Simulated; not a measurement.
## The gap of SnO2 (Cassiterite): a ladder of methods and an error budget

Wanted: the gap of SnO2 (Cassiterite) by functionals, hybrids and G0W0, carried to the basis limit, with what remains uncertain.

Calculated with an electronic-structure code; density functionals, hybrids, G0W0, plane waves, PAW.

**What was measured.**

- Gap 3.6 eV: experimental gap quoted from earlier work; bulk crystal (quoted in “Study on the Photocatalytic Properties of Flower-Shaped SnO2”, 2022, pmc:9565917).

## 1. Starting point

The structure is tetragonal, space group P4_2/mnm (No. 136). Conventional cell: a = 4.738 Å, b = 4.738 Å, c = 3.187 Å, α = 90.00°, β = 90.00°, γ = 90.00°. Sn has 6 O at 2.05 to 2.06 Å nearest. Nearest to O lie 3 Sn at 2.05 to 2.06 Å. Farther neighbours and most contacts between anions are not listed.

The cell and positions come from the Crystallography Open Database and are kept as given unless a step says otherwise. The default PAW set here is soft_2. Its files were made with PBE.

## 2. PBE bands

The cheap functional maps the bands first; the places of the edges decide which points the dearer methods must see.

This step: DFT, PBE, plane waves, PAW.

File input.yaml:

```yaml
crystal:
  lattice:
    - [4.738, 0.0, 0.0]
    - [0.0, 4.738, 0.0]
    - [0.0, 0.0, 3.1865]
  atoms:
    - { symbol: Sn, position: [0.0, 0.0, 0.0] }
    - { symbol: Sn, position: [0.5, 0.5, 0.5] }
    - { symbol: O, position: [0.3071, 0.3071, 0.0] }
    - { symbol: O, position: [0.1929, 0.8071, 0.5] }
    - { symbol: O, position: [0.6929, 0.6929, 0.0] }
    - { symbol: O, position: [0.8071, 0.1929, 0.5] }
kpoints:
  mp_grid: { grid: [6, 6, 8] }
  band_path:
    path:
      - [[0.0, 0.0, 0.0], [0.0, 0.5, 0.0], [0.5, 0.5, 0.0], [0.0, 0.0, 0.0], [0.0, 0.0, 0.5], [0.0, 0.5, 0.5], [0.5, 0.5, 0.5], [0.0, 0.0, 0.5]]
      - [[0.0, 0.5, 0.0], [0.0, 0.5, 0.5]]
      - [[0.5, 0.5, 0.0], [0.5, 0.5, 0.5]]
    npoints: 10
hamiltonian:
  xc: pbe
scf:
  occupations: { method: fermi_dirac, width: 0.02 }
  n_extra_bands: 6
output:
  eigenvalues: true
  forces: true
  stress: true
  write_density: true
  write_potential: true
  elf: true
  volumetric_format: npy
```

On the command line:

```
$ dft run input.yaml --threads 3 --pin off --max-ram 64512MiB --backend cuda --events-out ev --progress --plain --runs-dir out --devices 1 --max-vram 24GiB  # rebuilt from the run's record
```

Numbers of over 12 decimals in the logs are rounded to 6 here.

The program printed:

```text
scf.n_extra_bands = 6 over 26 filled bands (N_el = 52.0): the run solves 32 bands
GPUs: using 1 of 1 available (devices: 1).
Engine: dft, x86_64-unknown-linux-gnu
Pseudopotentials: kind: paw
Pseudopotential: Sn, paw, valence charge 14, recommended cutoff 420 eV (normal), Sn.paw
Pseudopotential: O, paw, valence charge 6, recommended cutoff 420 eV (normal), O.paw
Functional definition: PBE
  parameter kappa = 0.804
  parameter beta = 0.066725
  exchange = pbe_x(kappa = kappa, mu = beta*pi^2/3)
  correlation = pbe_c(beta = beta)
device memory: the entry about to start is reckoned to put 2.2 GiB on a device that reports 67.9 GiB free (of which the cap on the GPU budget leaves the run 24.0 GiB)
GPU FFT provider: cuFFT
GPU libraries: cuBLAS 13.8.2, cuFFT 12.4.0, cuSOLVER 12.3.4
Crystal: 6 atoms, lattice volume = 71.533 Å³
Basis set: ecut = 420 eV, 1411 PW (Γ), exchange–correlation on 64×64×48 points (8 copies of the dense FFT grid, shifted against one another)
Bands: 32, of which v1, the nominal top of the filled ones, is band 26 counted from 1 (25 counted from 0)
Symmetry: 16 space group operations
Space group: P42/mnm (ITA 136), of the structure as read, at distance tolerance 4.2e-5 Å
k-points: 50 of 288
Non-local potential: Sn, projectors of the file, l = 0: 2, l = 1: 2, l = 2: 2, l = 3: 2
Non-local potential: O, projectors of the file, l = 0: 2, l = 1: 2, l = 2: 1
PAW form: soft (Blöchl's): semilocal exchange-correlation on the pseudo side does not see the compensation charge
PAW one-centre angular grid: Sn, 590 points (default); XC on 64 Gauss nodes
PAW one-centre angular grid: O, 110 points (default); XC on 64 Gauss nodes
Initial density: superposition of atomic densities (neutral atoms: chi_scale 0, normalization atom), corrected by the library's trained network
Initial wavefunctions: pseudopotential atomic-orbital guess
GPU buffer pool allocated for 24576 grid points (all kernels)
GPU transforms: local potential and band sums: pruned to the plane-wave sphere, on 32×32×24
Functional: x = pbe(κ = 0.804, μ = 0.219515), c = pbe(β = 0.066725)
SCF iter   1: F=—  HF=-14317.837964 eV  |F-HF|=—  |Δ(HF+E_count)|=         —  Δρ=1.08e-3  dr2=2.60e-4  ethr=1.77e-3  ⟨swp⟩=6.8  Hψ=7258  notcnv=0
preconditioner: auto → Resta (q_TF=auto, 2.587 Å⁻¹)  ε∞=3.6  [insulator: Δε(μ)=1.283 eV  Ē_g=19.758 eV  σ=0.020 eV  W_gap=1.00  n_scr=18 (ndim 8)  ℏωp=31.7 eV  f_vac=0.027  D(μ)=0.00/eV (n_scr^D=0)  ε∞_Penn≈3.6]
SCF iter   2: F=—  HF=-14317.839033 eV  |F-HF|=—  |Δ(HF+E_count)|=   1.07e-3  Δρ=5.91e-4  dr2=7.77e-5  ethr=5.00e-7  ⟨swp⟩=3.0  Hψ=3748  notcnv=0  defer=44
SCF iter   3: F=—  HF=-14317.839507 eV  |F-HF|=—  |Δ(HF+E_count)|=   4.74e-4  Δρ=1.99e-4  dr2=1.95e-5  ethr=1.49e-7  ⟨swp⟩=2.8  Hψ=2770  notcnv=0  defer=44
SCF iter   4: F=—  HF=-14317.839522 eV  |F-HF|=—  |Δ(HF+E_count)|=   1.55e-5  Δρ=4.42e-5  dr2=7.62e-7  ethr=3.75e-8  ⟨swp⟩=2.0  Hψ=2128  notcnv=0  defer=44
iter 5 did not close the SCF: its close was put off for the readings that it lacked (scf_convergence_deferred on its scf_iter line)
SCF iter   5: F=-14317.839524 eV  HF=-14317.839523 eV  |F-HF|=1.92e-7  |Δ(HF+E_count)|=   1.01e-6  Δρ=1.49e-5  dr2=9.57e-8  ethr=1.46e-9  ⟨swp⟩=2.0  Hψ=2625  notcnv=0  defer=44
SCF iter   6: F=-14317.839524 eV  HF=-14317.839524 eV  |F-HF|=1.17e-8  |Δ(HF+E_count)|=   2.15e-7  Δρ=4.00e-6  dr2=6.25e-9  ethr=1.84e-10  ⟨swp⟩=10.5  Hψ=11286  notcnv=0
SCF 1 converged in 6 iterations: F = -14317.839524 eV  dr2 = 6.25e-9
[...]
device memory: the entry about to start is reckoned to put 2.8 GiB on a device that reports 67.4 GiB free (of which the cap on the GPU budget leaves the run 24.0 GiB)
NSCF: frozen V_eff on 93 k-points, pencils in batches of 32, up to order 144
SCF converged after 6 iterations
Free energy (F): -14317.839524 eV
Harris-Foulkes:  -14317.839524 eV  (|F-HF|=1.17e-8)
Internal energy: -14317.839524 eV  (E = F + TS)
E sigma→0 (E₀):  -14317.839524 eV
Fermi energy:    10.167741 eV
--- Per-component energies (eV) ---
  E_band       = -114.469769
  E_kinetic    = 1085.322191
  E_local      = -2860.960733  (includes V_loc(G=0)·N_el)
  E_nonlocal   = 134.899745
  E_hartree    = 1491.154566
  E_xc         = -1054.969018
  E_vxc        = -564.083551  (∫ρ·V_xc dr)
  E_paw        = -8930.444512  (= ΣΔE_a)
  E_vpaw       = -891.967489  (= ΣTr[D̂ρ^β])
  E_aug_tail   = 0.010016  (compensation charges beyond the density's cutoff)
  E_ewald      = -4182.851779
  E_smearing   = -0.000000  (= −TS)
  E_closure    = -0.000000  (closes the sum)
  Σ components = -14317.839524   (vs F -14317.839524, Δ=0.00e0)
--- Forces (eV/Å), atoms counted from 1 ---
  atom   1  Sn    -0.00000000    -0.00000000    -0.00000000
  atom   2  Sn     0.00000000    -0.00000000     0.00000000
  atom   3  O     -0.19464805    -0.19464805     0.00000000
  atom   4  O      0.19464805    -0.19464805    -0.00000000
  atom   5  O      0.19464805     0.19464805    -0.00000000
  atom   6  O     -0.19464805     0.19464805     0.00000000
  max |Σ_I F_I| component: 2.78e-17 eV/Å
--- Stress (GPa, compression-positive) ---
       10.098216       0.000000       0.000000
        0.000000      10.098216       0.000000
        0.000000       0.000000      13.046926
  P = ⅓ Tr σ = 11.0811 GPa (110.811 kbar)
--- Band table (eV; the first three rows and the last of 50) ---
  k-point 0: bands = [... 22 lower, 8.3043, 8.7527, 8.7527, 9.5266, 10.8087, 15.6950, 15.8965, 15.8965, ... 2 higher]
  k-point 1: bands = [... 22 lower, 7.7253, 8.7887, 8.7887, 9.3960, 11.7694, 16.0127, 16.5476, 16.5476, ... 2 higher]
  k-point 2: bands = [... 22 lower, 7.0099, 8.6885, 8.6885, 9.0265, 13.3846, 16.4831, 17.9792, 17.9792, ... 2 higher]
  k-point 49: bands = [... 22 lower, 8.5576, 8.5576, 8.6922, 8.6922, 14.4668, 14.4668, 18.4241, 18.4241, ... 2 higher]
```

The job ended after 4.1 s (1 × NVIDIA H100 80GB HBM3 (shared by 3 runs) with 3 threads of AMD EPYC 7R13 (Zen 3), shared host; peak memory 0.97 GiB; 4.9 s of CPU time).

Reading the cycles: dr2 is the Hartree energy of the density residual (eV), the measure of convergence; HF is the Harris–Foulkes estimate of the energy, which meets the free energy F at convergence.

Numbers from this step:

| Property | Result |
| --- | --- |
| pressure | 11.08 GPa |
| filled bands | 26 |
| gap | 1.282 eV |
| valence top at | Γ |
| conduction bottom at | Γ |
| least direct gap | 1.282 eV |

The gap is direct, at Γ. The pressure of 11 GPa says that this functional would expand the cell; it is kept.

The electronic bands at the labelled points (eV, zero at the top of the highest nominally filled band):

```csv
point,band 23,band 24,band 25,band 26,band 27,band 28,band 29,band 30
Γ,-1.22,-0.77,-0.77,0.00,1.28,6.17,6.37,6.37
halfway,-1.21,-1.19,-0.74,-0.29,2.57,5.71,6.63,6.81
X,-1.18,-1.18,-0.63,-0.63,4.45,4.45,7.11,7.11
halfway,-1.24,-1.24,-0.77,-0.77,4.65,4.65,7.34,7.34
M,-1.30,-1.30,-0.90,-0.90,4.85,4.85,7.54,7.54
halfway,-1.26,-1.18,-0.83,-0.48,3.35,5.44,6.99,7.09
Γ,-1.22,-0.77,-0.77,0.00,1.28,6.17,6.37,6.37
halfway,-2.52,-0.84,-0.84,-0.50,3.86,6.96,8.45,8.45
Z,-1.65,-1.65,-1.26,-1.26,6.24,6.24,9.79,9.79
halfway,-1.42,-1.42,-1.12,-1.12,6.35,6.35,8.85,8.85
R,-1.10,-1.10,-0.69,-0.69,6.52,6.52,8.09,8.09
halfway,-1.02,-1.02,-0.98,-0.98,5.55,5.55,8.73,8.73
A,-0.97,-0.97,-0.83,-0.83,4.94,4.94,8.90,8.90
halfway,-1.27,-1.25,-1.04,-0.97,5.72,6.25,8.05,9.93
Z,-1.65,-1.65,-1.26,-1.26,6.24,6.24,9.79,9.79
jump to X,-1.18,-1.18,-0.63,-0.63,4.45,4.45,7.11,7.11
halfway,-1.26,-1.26,-0.83,-0.83,5.60,5.60,8.79,8.79
R,-1.10,-1.10,-0.69,-0.69,6.52,6.52,8.09,8.09
jump to M,-1.30,-1.30,-0.90,-0.90,4.85,4.85,7.54,7.54
halfway,-0.87,-0.87,-0.86,-0.86,5.18,5.18,8.82,8.82
A,-0.97,-0.97,-0.83,-0.83,4.94,4.94,8.90,8.90
```

Valence density in the ab plane at fractional z = 0.000, with atoms of Sn and O within 0.2 Å of it. It is the smooth field of the valence electrons, not physical close to the nuclei.

Ten steps, logarithmic in the rise over the least value, from '0' (0 e/Å³) to '9' (15 e/Å³), each cell a mean:
```
97520000012368
65310001233346
32100002466433
10000013688632
00000013688631
00000112466420
00112211233210
01245431111000
01467742100000
12478752000000
22467641000012
54344421000135
87422110000257
98521000001369
```
Columns run along a (4.7 Å), rows up along b (4.7 Å). Atoms in or near the plane, at fractional coordinates: Sn at (0.00, 0.00), O at (0.31, 0.31), O at (0.69, 0.69).

ELF in the ab plane at fractional z = 0.000, with atoms of Sn and O within 0.2 Å of it. It is the smooth field of the valence electrons, not physical close to the nuclei.

Ten even steps from '_' (0.00) to '@' (0.83), each cell a mean:
```
____::..______..::--::::..__
..::::..______==##%%##==::..
::::..______::##@@@@@@%%==::
....________--%%@@****@@##::
____________::##@@****@@%%--
______........==%%@@@@@@##::
__..--****==....==##%%##==..
__==%%@@@@%%++....::--::____
..++@@@@##%%%%==..__________
..++@@%%==##@@**..__________
..--##@@%%@@@@**..______....
::::--##@@@@%%--______..::::
__..::--++++==..____..::::__
____::......________..::..__
```
Columns run along a (4.7 Å), rows up along b (4.7 Å). Atoms in or near the plane, at fractional coordinates: Sn at (0.00, 0.00), O at (0.31, 0.31), O at (0.69, 0.69).

## 3. LDA

A second semilocal functional shows how much of the gap hangs on that choice alone.

This step: DFT, LDA, plane waves, PAW.

File input.yaml:

```yaml
crystal:
  lattice:
    - [4.738, 0.0, 0.0]
    - [0.0, 4.738, 0.0]
    - [0.0, 0.0, 3.1865]
  atoms:
    - { symbol: Sn, position: [0.0, 0.0, 0.0] }
    - { symbol: Sn, position: [0.5, 0.5, 0.5] }
    - { symbol: O, position: [0.3071, 0.3071, 0.0] }
    - { symbol: O, position: [0.1929, 0.8071, 0.5] }
    - { symbol: O, position: [0.6929, 0.6929, 0.0] }
    - { symbol: O, position: [0.8071, 0.1929, 0.5] }
kpoints:
  mp_grid: { grid: [6, 6, 8] }
  band_path:
    path:
      - [0.0, 0.0, 0.0]
      - [0.0, 0.5, 0.0]
      - [0.5, 0.5, 0.0]
      - [0.0, 0.0, 0.5]
      - [0.0, 0.5, 0.5]
      - [0.5, 0.5, 0.5]
    npoints: 1
hamiltonian:
  xc: lda
scf:
  occupations: { method: fixed }
  n_extra_bands: 6
output:
  eigenvalues: true
  forces: true
  stress: true
```

The program printed:

```text
[...]
GPUs: using 1 of 1 available (devices: 1).
[...]
GPU FFT provider: cuFFT
GPU libraries: cuBLAS 13.8.2, cuFFT 12.4.0, cuSOLVER 12.3.4
Crystal: 6 atoms, lattice volume = 71.533 Å³
Basis set: ecut = 420 eV, 1411 PW (Γ)
Bands: 32, of which v1, the nominal top of the filled ones, is band 26 counted from 1 (25 counted from 0)
Symmetry: 16 space group operations
[...]
k-point 0: bands = [... 22 lower, 7.9021, 8.3620, 8.3620, 9.1596, 10.2937, 15.0669, 15.2711, 15.2711, ... 2 higher]
  k-point 1: bands = [... 22 lower, 7.3082, 8.3994, 8.3994, 9.0251, 11.2630, 15.3910, 15.9273, 15.9273, ... 2 higher]
  k-point 2: bands = [... 22 lower, 6.5946, 8.2998, 8.2998, 8.6445, 12.8647, 15.8703, 17.3571, 17.3571, ... 2 higher]
  k-point 49: bands = [... 22 lower, 8.1643, 8.1643, 8.3141, 8.3141, 13.8709, 13.8709, 17.7628, 17.7628, ... 2 higher]
[key lines of the parts left out:]
SCF converged after 6 iterations
Free energy (F): -13980.359096 eV
Fermi energy:    9.159639 eV
P = ⅓ Tr σ = -0.7375 GPa (-7.375 kbar)
```

Wall time 3.4 s (1 × NVIDIA H100 80GB HBM3 (shared by 3 runs) with 3 threads); peak memory 0.97 GiB.

Numbers from this step:

* pressure: -0.7375 GPa
* gap: 1.134 eV
* valence top at: Γ
* conduction bottom at: Γ
* least direct gap: 1.134 eV

The gap stands −0.15 eV against PBE.

## 4. PBE+SOC

The many-body steps leave out spin-orbit coupling, so its effect is taken from a two-component run, with twice the bands.

This step: DFT, PBE with spin-orbit coupling, plane waves, PAW.

input.yaml, as its differences from that of step 3:

```diff
@@ -24,6 +24,9 @@
 hamiltonian:
-  xc: lda
+  xc: pbe
 scf:
-  occupations: { method: fixed }
-  n_extra_bands: 6
+  occupations: { method: fermi_dirac, width: 0.02 }
+  n_extra_bands: 12
+magnetization:
+  noncollinear: true
+  spin_orbit: true
 output:
```

The program printed:

```text
[...]
GPUs: using 1 of 1 available (devices: 1).
[...]
non-collinear run that drives no moment, with spin-orbit: no starting moment large enough to seed its density (crystal.atoms[].spin), no starting occupations that ask for one, no magnetisation constraint and no magnetic field, so the semilocal B_xc is pinned to zero
[...]
k-point 1: bands = [... 48 lower, 8.7951, 8.7951, 9.3930, 9.3930, 11.7706, 11.7706, 16.0156, 16.0156, ... 8 higher]
  k-point 2: bands = [... 48 lower, 8.6897, 8.6897, 9.0236, 9.0236, 13.3849, 13.3849, 16.4848, 16.4848, ... 8 higher]
  k-point 49: bands = [... 48 lower, 8.6897, 8.6897, 8.6897, 8.6897, 14.4640, 14.4640, 14.4640, 14.4640, ... 8 higher]
[key lines of the parts left out:]
SCF converged after 8 iterations
Magnetization: |M| = 0.0000 μB,  M = (+0.0000, +0.0000, +0.0000) μB
Free energy (F): -14322.101149 eV
Fermi energy:    10.167644 eV
P = ⅓ Tr σ = 11.0354 GPa (110.354 kbar)
```

The job ended after 6.2 s (1 × NVIDIA H100 80GB HBM3 (shared by 3 runs) with 3 threads; peak memory 0.99 GiB).

This step gave:

```
pressure             : 11.04 GPa
gap                  : 1.288 eV
valence top at       : Γ
conduction bottom at : Γ
least direct gap     : 1.288 eV
```

The gap stands +0.01 eV against PBE.

## 5. HSE06

HSE06 mixes in a quarter of exact exchange at short range. Exchange couples all pairs of k points, which makes a full band path dear, so levels are read on the mesh and at chosen points.

This step: DFT, HSE06, plane waves, PAW.

input.yaml, as its differences from that of step 4:

```diff
@@ -13,3 +13,3 @@
 kpoints:
-  mp_grid: { grid: [6, 6, 8] }
+  mp_grid: { grid: [4, 4, 4] }
   band_path:
@@ -24,12 +24,7 @@
 hamiltonian:
-  xc: pbe
+  xc: hse06
 scf:
-  occupations: { method: fermi_dirac, width: 0.02 }
-  n_extra_bands: 12
-magnetization:
-  noncollinear: true
-  spin_orbit: true
+  occupations: { method: fixed }
+  n_extra_bands: 6
 output:
   eigenvalues: true
-  forces: true
-  stress: true
```

The program printed:

```text
[...]
GPUs: using 1 of 1 available (devices: 1).
[...]
davidson cushion auto → on  (no smearing: the cushion is to keep the highest requested band from converging to the state above it; pin scf.eigensolver.cushion to override)
[...]
GPU FFT provider: cuFFT
GPU libraries: cuBLAS 13.8.2, cuFFT 12.4.0, cuSOLVER 12.3.4
Crystal: 6 atoms, lattice volume = 71.533 Å³
Basis set: ecut = 420 eV, 1411 PW (Γ)
[...]
Fermi energy:    8.185129 eV
[...]
--- Band table (eV; the first three rows and the last of 18) ---
  k-point 0: bands = [... 22 lower, 7.1613, 7.4717, 7.4717, 8.1851, 11.2260, 16.3816, 16.4277, 16.4277, ... 2 higher]
  k-point 1: bands = [... 22 lower, 5.8307, 7.3865, 7.3865, 7.6495, 13.9075, 17.3448, 18.6710, 18.6710, ... 2 higher]
  k-point 2: bands = [... 22 lower, 6.4199, 6.4199, 6.8332, 6.8332, 16.5791, 16.5791, 20.0303, 20.0303, ... 2 higher]
  k-point 17: bands = [... 22 lower, 7.2177, 7.2177, 7.2775, 7.2775, 15.0969, 15.0969, 19.0268, 19.0268, ... 2 higher]
[key lines of the parts left out:]
Free energy (F): -14325.528815 eV
```

Run time: 21 s. Hardware: 1 × NVIDIA H100 80GB HBM3 (shared by 3 runs) with 3 threads; peak memory 1.3 GiB; 28 s of CPU time.

Numbers from this step:

```yaml
gap: 3.041 eV
valence_top_at: Γ
conduction_bottom_at: Γ
least_direct_gap: 3.041 eV
```

The gap stands +1.76 eV against PBE.

## 6. PBE0

PBE0 keeps its quarter of exact exchange at all distances, which suits crystals with ε∞ near 4 best.

This step: DFT, PBE0, plane waves, PAW.

input.yaml, as its differences from that of step 5:

```diff
@@ -24,3 +24,3 @@
 hamiltonian:
-  xc: hse06
+  xc: pbe0
 scf:
```

The program printed:

```text
[...]
GPUs: using 1 of 1 available (devices: 1).
[...]
GPU FFT provider: cuFFT
GPU libraries: cuBLAS 13.8.2, cuFFT 12.4.0, cuSOLVER 12.3.4
Crystal: 6 atoms, lattice volume = 71.533 Å³
Basis set: ecut = 420 eV, 1411 PW (Γ)
Bands: 32, of which v1, the nominal top of the filled ones, is band 26 counted from 1 (25 counted from 0)
Symmetry: 16 space group operations
[...]
k-points: 18 of 64
[...]
Fermi energy:    7.784472 eV
[...]
--- Band table (eV; the first three rows and the last of 18) ---
  k-point 0: bands = [... 22 lower, 6.7653, 7.0796, 7.0796, 7.7845, 11.5480, 16.7535, 16.7821, 16.7821, ... 2 higher]
  k-point 1: bands = [... 22 lower, 5.4276, 6.9867, 6.9867, 7.2421, 14.2704, 17.7311, 19.0409, 19.0409, ... 2 higher]
  k-point 2: bands = [... 22 lower, 6.0014, 6.0014, 6.4242, 6.4242, 16.9673, 16.9673, 20.3986, 20.3986, ... 2 higher]
  k-point 17: bands = [... 22 lower, 6.8130, 6.8130, 6.8709, 6.8709, 15.4663, 15.4663, 19.3831, 19.3831, ... 2 higher]
[key lines of the parts left out:]
Free energy (F): -14324.409533 eV
```

It took 16 s on 1 × NVIDIA H100 80GB HBM3 (shared by 3 runs) with 3 threads; peak memory 1.3 GiB.

This step gave:

| Item | Value |
| --- | --- |
| gap | 3.764 eV |
| valence top at | Γ |
| conduction bottom at | Γ |
| least direct gap | 3.764 eV |

The gap stands +2.48 eV against PBE.

(Continued in part 2 of 3.)

[Paths, hosts, dates, memory and timing lines, banners, echoed tables and standing remarks are left out of the program output.]

[Logs are printed without paths, hosts, clocks, repeated set-up lines and the standing remarks that a program may print on its own settings, such as how far it seeks lower states.]

[Runs of the session that timed out or met a known fault of the program may be left out.]

[Cells called generated may have been cut or substituted from an entry of the Crystallography Open Database or the Materials Project.]

[Hosts, paths, dates, database ids (printed as entryN), source tags and the programs' standing remarks are cut or masked in the printed files.]
